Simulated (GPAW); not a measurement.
# ZrSe2: what the settings do to the optical spectrum

Aim: to see which settings the spectrum of ZrSe2 depends on, and what each costs. The cell comes from an older database entry, whose edges can differ from later determinations, mostly by under a per cent.

Calculated with GPAW 26.7.0; DFT, PBE, plane-wave PAW (GPAW data sets), scalar-relativistic, RPA, optical limit.

The database entry behind the starting cell differs from later determinations by our own check (c about 0.8 % long), so it need not match the best structure at ambient conditions.

## (1) Set-up

Symmetry: P-3m1, No. 164, trigonal system. The conventional cell has a = 3.798 Å, b = 3.798 Å, c = 6.192 Å, α = 90.00°, β = 90.00°, γ = 120.00°. Nearest to Zr lie 6 Se at 2.68 Å. Nearest to Se lie 3 Zr at 2.68 Å. Farther neighbours and most contacts between anions are not listed.

Structure file:

```cif
data_structure
_symmetry_space_group_name_H-M 'P-3m1'
_symmetry_Int_Tables_number 164
_cell_length_a 3.7980
_cell_length_b 3.7980
_cell_length_c 6.1920
_cell_angle_alpha 90.000
_cell_angle_beta 90.000
_cell_angle_gamma 120.000
_cell_volume 77.35
loop_
_atom_site_label
_atom_site_type_symbol
_atom_site_symmetry_multiplicity
_atom_site_Wyckoff_symbol
_atom_site_fract_x
_atom_site_fract_y
_atom_site_fract_z
_atom_site_occupancy
Zr1 Zr 1 a 0.00000 0.00000 0.00000 1
Se1 Se 2 d 0.66667 0.33333 0.75000 1
```

## (2) Bands for the response

At the fixed density, many empty bands are solved on the mesh of the response, since the spectrum sums over them.

This step: DFT, PBE, plane-wave PAW (GPAW data sets), scalar-relativistic, bands at fixed density (GPAW 26.7.0).

nscf.py

```python
from ase.dft.bandgap import bandgap
from gpaw import GPAW, FermiDirac

calc = GPAW('gs.gpw').fixed_density(kpts={'size': (9, 9, 5), 'gamma': True}, nbands=74, convergence={'bands': 68},
                                    occupations=FermiDirac(0.001), txt='nscf.txt')
print('gap (eV)', bandgap(calc, output=None)[0])
print('direct gap (eV)', bandgap(calc, direct=True, output=None)[0])
print('top band over the Fermi level (eV)', min(calc.get_eigenvalues(kpt=k)[67] for k in range(len(calc.get_ibz_k_points()))) - calc.get_fermi_level())
calc.write('full.gpw', mode='all')
```

Launch:

```
> OMP_NUM_THREADS=1 python nscf.py
```

Numbers of over 12 decimals in the logs are rounded to 6 here.

The program printed:

```text
Diagonalizing LCAO Hamiltonian
Converting LCAO to pw mode
convergence criteria:
- Maximum integral of absolute [eigenst]ate change: 4e-08 eV^2 / valence electron
maximum number of iterations: 150

SCF iterations
|iter     |      energy | eigst |  dens |
|iter:   1||             | +3.88 |       |
|iter:   2||             | +2.66 |       |
|iter:   3||             | +1.59 |       |
[...]
|iter:  19||             | -6.85 |       |
|iter:  20||             | -7.26 |       |
|iter:  21||             | -7.48c|       |
SCF steps: 21
  __  _  _
 | _ |_)|_||  |
 |__||  | ||/\| - 26.7.0

Versions:
  Python: 3.12.14
  ASE:    3.29.0
  Numpy:  2.5.5
  Scipy:  1.18.1
  Libxc:  7.0.0

Input parameters:
  mode=PW(ecut=500.0),
  convergence={'bands': 68},
  gpts=array([20, 20, 32]),
  kpts=MonkhorstPack(size=(9, 9, 5), gamma=True),
  maxiter=150,
  nbands=74,
  occupations=Occupations(name='fermi-dirac', width=0.001, fixmagmom=False),
  parallel={},
  xc=XC(name='PBE')

--- standard output ---
gap (eV) 0.408858
direct gap (eV) 1.054172
top band over the Fermi level (eV) 38.091479
```

Elapsed: 3.3 min, on 1 thread of Arm Neoverse V1, shared host; peak memory 0.29 GiB.

This step gave:

```
gap on the k-mesh      : 0.4089 eV
direct gap on the mesh : 1.054 eV
```

## (3) Dielectric function, RPA

Local fields let the induced charge screen the field inside the cell, which as a rule lowers ε, most along directions where the density is uneven.

This step: DFT, PBE, plane-wave PAW (GPAW data sets), scalar-relativistic, RPA, optical limit (GPAW 26.7.0).

df.py

```python
from gpaw.response.df import DielectricFunction

df = DielectricFunction('full.gpw', frequencies={'type': 'nonlinear', 'domega0': 0.03, 'omega2': 8},
                        ecut=50,
                        eta=0.15,
                        nbands=68,
                        txt='df.txt')
for direction in ['x', 'z']:
    df.get_dielectric_function(xc='RPA', direction=direction, filename=f'df_{direction}.csv')
```

Launch:

```
> OMP_NUM_THREADS=1 python df.py
```

The program printed:

```text
Using integrator: PointIntegrator
NonLinearFrequencyDescriptor(from 0.000 to 90.926 eV, 532 points)
Nonperiodic BCs:  [False False False]
Using integrator: PointIntegrator
NonLinearFrequencyDescriptor(from 0.000 to 90.926 eV, 532 points)
Nonperiodic BCs:  [False False False]

Calculating chi0 body with:
    Ground state adapter containing:
    Number of spins: 1
    Number of kpoints: 405
    Number of irreducible kpoints: 50
    Number of completely occupied states: 12
    Number of partially occupied states: 12

    Linear response parametrization:
    q_c: [0.0, 0.0, 0.0]
[...]
Calculating chi0 optical extensions with:
    Ground state adapter containing:
    Number of spins: 1
    Number of kpoints: 405
    Number of irreducible kpoints: 50
    Number of completely occupied states: 12
    Number of partially occupied states: 12

    Linear response parametrization:
    Number of frequency points: 532
    Planewave cutoff: 50.0
    Number of bands: 68
    Number of planewaves: 67
    Broadening (eta): 0.15
Integrating chi0 head and wings.

Symmetries of q_c:
    Direct symmetries (Uq -> q): 12
    Indirect symmetries (TUq -> q): 0
In total 12 allowed symmetries.

50 groups of equivalent kpoints. 87.654321% reduction.

Integral kind: spectral function wings
```

The job ended after 18 s (1 thread; peak memory 0.35 GiB).

Numbers from this step:

```
electronic dielectric constant ε∞, mean over x, y and z (by symmetry where fewer were run) : 12.56
```

Sum at mesh points, not converged in k; values under the direct gap are tails of Lorentzian lines. The Im ε by photon energy; read off at these points:

```
photon energy (eV)  E ∥ x  E ∥ z
              0.00      0      0
              0.50  0.706  0.136
              1.00   4.55  0.648
              1.50   13.9   3.00
              1.77   22.4   4.37
              1.84   22.2   4.64
              2.00   20.5   4.27
              2.50   6.84   1.92
              3.00   6.57   2.54
              3.50   5.82   1.63
              4.00   7.29   2.32
              4.50   8.78   3.14
              5.00   9.18   2.94
              5.17   10.3   2.94
              5.50   8.29   3.25
              6.00   6.94   3.43
              6.50   4.94   4.01
              7.00   3.84   4.32
              7.50   3.40   5.30
              8.00   3.20   4.83
              8.50   3.58   5.27
              9.00   3.19   6.52
              9.50   2.66   4.83
             10.00   2.19   3.17
             10.50   1.55   2.59
             11.00   1.51   2.09
             11.50   1.61   1.96
             12.00   1.69   2.02
             12.50   1.82   1.87
             13.00   1.45   2.06
             13.50   1.28   2.12
```

## (4) Scissors of 0.4 eV

The gap is opened by hand; the transitions move up and the static response falls.

Changes to df.py since step 3:

```diff
@@ -6,2 +6,3 @@
                         nbands=68,
+                        eshift=0.4,
                         txt='df.txt')
```

Launch:

```
> OMP_NUM_THREADS=1 python df.py
```

The program printed:

```text
Using integrator: PointIntegrator
NonLinearFrequencyDescriptor(from 0.000 to 90.926 eV, 532 points)
Nonperiodic BCs:  [False False False]
Using integrator: PointIntegrator
NonLinearFrequencyDescriptor(from 0.000 to 90.926 eV, 532 points)
Nonperiodic BCs:  [False False False]

Calculating chi0 body with:
    Ground state adapter containing:
    Number of spins: 1
    Number of kpoints: 405
    Number of irreducible kpoints: 50
    Number of completely occupied states: 12
    Number of partially occupied states: 12

    Linear response parametrization:
    q_c: [0.0, 0.0, 0.0]
[...]
Calculating chi0 optical extensions with:
    Ground state adapter containing:
    Number of spins: 1
    Number of kpoints: 405
    Number of irreducible kpoints: 50
    Number of completely occupied states: 12
    Number of partially occupied states: 12

    Linear response parametrization:
    Number of frequency points: 532
    Planewave cutoff: 50.0
    Number of bands: 68
    Number of planewaves: 67
    Broadening (eta): 0.15
Integrating chi0 head and wings.

Symmetries of q_c:
    Direct symmetries (Uq -> q): 12
    Indirect symmetries (TUq -> q): 0
In total 12 allowed symmetries.

50 groups of equivalent kpoints. 87.654321% reduction.

Integral kind: spectral function wings
```

The job ended after 18 s (1 thread; peak memory 0.35 GiB).

This step gave:

- electronic dielectric constant ε∞, mean over x, y and z (by symmetry where fewer were run): 11.00
- main peak of Im epsilon, first axis: 2.171 eV

The runs together, line E ∥ x. Im ε, E ∥ x against photon energy; read off at these points:

```
photon energy (eV)  base run  scissors of 0.4 eV
             0.000         0                   0
             0.250     0.295               0.150
             0.500     0.706               0.330
             0.750      1.54               0.592
             1.000      4.55                1.07
             1.250      9.20                2.34
             1.500      13.9                7.40
             1.750      22.4                9.51
             2.000      20.5                18.8
             2.169      12.1                22.5
             2.250      8.81                22.3
             2.500      6.84                16.2
             2.750      6.71                7.16
             3.000      6.57                6.83
             3.250      4.47                7.03
             3.500      5.82                5.49
             3.750      6.34                4.69
             4.000      7.29                6.22
             4.250      7.62                6.81
             4.500      8.78                7.21
             4.750      8.19                8.58
             5.000      9.18                8.69
             5.173      10.3                8.20
             5.250      10.0                8.51
             5.500      8.29                9.92
             5.565      8.15                10.3
             5.750      7.77                9.15
             6.000      6.94                8.08
             6.250      5.88                7.61
             6.500      4.94                6.30
             6.750      4.40                5.70
             7.000      3.84                4.56
             7.250      3.44                4.24
             7.500      3.40                3.57
             7.750      3.28                3.46
             8.000      3.20                3.33
             8.250      3.18                3.22
             8.500      3.58                3.16
             8.750      3.52                3.31
             9.000      3.19                3.74
             9.250      3.01                3.31
             9.500      2.66                3.21
             9.750      2.63                2.78
            10.000      2.19                2.61
            10.250      1.79                2.50
            10.500      1.55                2.04
            10.750      1.41                1.70
            11.000      1.51                1.47
            11.250      1.56                1.44
            11.500      1.61                1.55
            11.750      1.67                1.59
            12.000      1.69                1.65
            12.250      1.76                1.68
            12.500      1.82                1.72
            12.750      1.75                1.79
            13.000      1.45                1.85
            13.250      1.34                1.63
            13.500      1.28                1.41
            13.750      1.36                1.30
```

ε∞ goes from 12.6 to 11.0, at about the same cost with the bands' step included (this step alone took 18 s, against 18 s).

The most distinct maxima of the Im ε, E ∥ x (base run) lie at 1.77 and 5.17 eV, the highest at 1.77 eV. 

## (5) Scissors of 0.8 eV

Changes to df.py since step 4:

```diff
@@ -6,3 +6,3 @@
                         nbands=68,
-                        eshift=0.4,
+                        eshift=0.8,
                         txt='df.txt')
```

Launch:

```
> OMP_NUM_THREADS=1 python df.py
```

The program printed:

```text
Using integrator: PointIntegrator
NonLinearFrequencyDescriptor(from 0.000 to 90.926 eV, 532 points)
Nonperiodic BCs:  [False False False]
Using integrator: PointIntegrator
NonLinearFrequencyDescriptor(from 0.000 to 90.926 eV, 532 points)
Nonperiodic BCs:  [False False False]

Calculating chi0 body with:
    Ground state adapter containing:
    Number of spins: 1
    Number of kpoints: 405
    Number of irreducible kpoints: 50
    Number of completely occupied states: 12
    Number of partially occupied states: 12

    Linear response parametrization:
    q_c: [0.0, 0.0, 0.0]
[...]
Calculating chi0 optical extensions with:
    Ground state adapter containing:
    Number of spins: 1
    Number of kpoints: 405
    Number of irreducible kpoints: 50
    Number of completely occupied states: 12
    Number of partially occupied states: 12

    Linear response parametrization:
    Number of frequency points: 532
    Planewave cutoff: 50.0
    Number of bands: 68
    Number of planewaves: 67
    Broadening (eta): 0.15
Integrating chi0 head and wings.

Symmetries of q_c:
    Direct symmetries (Uq -> q): 12
    Indirect symmetries (TUq -> q): 0
In total 12 allowed symmetries.

50 groups of equivalent kpoints. 87.654321% reduction.

Integral kind: spectral function wings
```

The job ended after 18 s (1 thread; peak memory 0.35 GiB).

Numbers from this step:

| Quantity | Value |
| --- | --- |
| electronic dielectric constant ε∞, mean over x, y and z (by symmetry where fewer were run) | 9.874 |
| main peak of Im epsilon, first axis | 2.571 eV |

The runs together, line E ∥ x. The Im ε, E ∥ x by photon energy; read off at these points:

```
photon energy (eV)  base run  scissors of 0.8 eV
             0.000         0                   0
             0.250     0.295              0.0886
             0.500     0.706               0.188
             0.750      1.54               0.315
             1.000      4.55               0.499
             1.250      9.20               0.809
             1.500      13.9                1.47
             1.750      22.4                3.68
             2.000      20.5                9.24
             2.250      8.81                12.0
             2.500      6.84                22.1
             2.585      6.79                22.6
             2.750      6.71                21.7
             3.000      6.57                10.8
             3.250      4.47                6.96
             3.500      5.82                6.77
             3.750      6.34                7.01
             4.000      7.29                4.71
             4.250      7.62                5.49
             4.500      8.78                6.29
             4.750      8.19                7.30
             5.000      9.18                7.38
             5.173      10.3                8.78
             5.250      10.0                8.92
             5.500      8.29                8.39
             5.750      7.77                8.97
             5.969      7.11                10.3
             6.000      6.94                10.3
             6.250      5.88                8.49
             6.500      4.94                7.85
             6.750      4.40                7.22
             7.000      3.84                5.95
             7.250      3.44                5.24
             7.500      3.40                4.44
             7.750      3.28                4.00
             8.000      3.20                3.45
             8.250      3.18                3.44
             8.500      3.58                3.31
             8.750      3.52                3.22
             9.000      3.19                3.15
             9.250      3.01                3.48
             9.500      2.66                3.65
             9.750      2.63                3.21
            10.000      2.19                3.13
            10.250      1.79                2.70
            10.500      1.55                2.64
            10.750      1.41                2.29
            11.000      1.51                1.88
            11.250      1.56                1.61
            11.500      1.61                1.43
            11.750      1.67                1.50
            12.000      1.69                1.58
            12.250      1.76                1.61
            12.500      1.82                1.68
            12.750      1.75                1.69
            13.000      1.45                1.76
            13.250      1.34                1.82
            13.500      1.28                1.82
            13.750      1.36                1.51
```

ε∞ goes from 12.6 to 9.87, at about the same cost with the bands' step included (this step alone took 18 s, against 18 s).

## (6) Scissors of 1.2 eV

A scissors shift moves all empty bands up rigidly, as a cheap stand-in for the quasiparticle correction.

Changes to df.py since step 5:

```diff
@@ -6,3 +6,3 @@
                         nbands=68,
-                        eshift=0.8,
+                        eshift=1.2,
                         txt='df.txt')
```

Launch:

```
> OMP_NUM_THREADS=1 python df.py
```

The program printed:

```text
Using integrator: PointIntegrator
NonLinearFrequencyDescriptor(from 0.000 to 90.926 eV, 532 points)
Nonperiodic BCs:  [False False False]
Using integrator: PointIntegrator
NonLinearFrequencyDescriptor(from 0.000 to 90.926 eV, 532 points)
Nonperiodic BCs:  [False False False]

Calculating chi0 body with:
    Ground state adapter containing:
    Number of spins: 1
    Number of kpoints: 405
    Number of irreducible kpoints: 50
    Number of completely occupied states: 12
    Number of partially occupied states: 12

    Linear response parametrization:
    q_c: [0.0, 0.0, 0.0]
[...]
Calculating chi0 optical extensions with:
    Ground state adapter containing:
    Number of spins: 1
    Number of kpoints: 405
    Number of irreducible kpoints: 50
    Number of completely occupied states: 12
    Number of partially occupied states: 12

    Linear response parametrization:
    Number of frequency points: 532
    Planewave cutoff: 50.0
    Number of bands: 68
    Number of planewaves: 67
    Broadening (eta): 0.15
Integrating chi0 head and wings.

Symmetries of q_c:
    Direct symmetries (Uq -> q): 12
    Indirect symmetries (TUq -> q): 0
In total 12 allowed symmetries.

50 groups of equivalent kpoints. 87.654321% reduction.

Integral kind: spectral function wings
```

Elapsed: 18 s, on 1 thread; peak memory 0.35 GiB.

This step gave:

| Quantity | Value |
| --- | --- |
| electronic dielectric constant ε∞, mean over x, y and z (by symmetry where fewer were run) | 9.020 |
| main peak of Im epsilon, first axis | 2.973 eV |

The runs together, line E ∥ x. The Im ε, E ∥ x by photon energy; read off at these points:

```
photon energy (eV)  base run  scissors of 1.2 eV
              0.00         0                   0
              0.50     0.706               0.120
              1.00      4.55               0.290
              1.50      13.9               0.640
              1.77      22.4                1.09
              2.00      20.5                2.03
              2.50      6.84                9.32
              3.00      6.57                22.6
              3.50      5.82                7.83
              4.00      7.29                6.98
              4.50      8.78                4.55
              5.00      9.18                6.61
              5.17      10.3                7.35
              5.50      8.29                8.15
              6.00      6.94                8.33
              6.39      5.54                10.3
              6.50      4.94                9.68
              7.00      3.84                7.75
              7.50      3.40                5.85
              8.00      3.20                4.35
              8.50      3.58                3.47
              9.00      3.19                3.25
              9.50      2.66                3.26
             10.00      2.19                3.42
             10.50      1.55                2.90
             11.00      1.51                2.59
             11.50      1.61                1.75
             12.00      1.69                1.44
             12.50      1.82                1.59
             13.00      1.45                1.69
             13.50      1.28                1.79
```

ε∞ goes from 12.6 to 9.02, at about the same cost with the bands' step included (this step alone took 18 s, against 18 s).

(Continued in part 2 of 2.)

[Machine, clock and banner lines and Python warnings are left out of the logs.]

[Logs are printed without paths, hosts, clocks, repeated set-up lines and the standing remarks that a program may print on its own settings, such as how far it seeks lower states.]

[Hosts, paths, dates, database ids (printed as entryN), source tags and the programs' standing remarks are cut or masked in the printed files.]
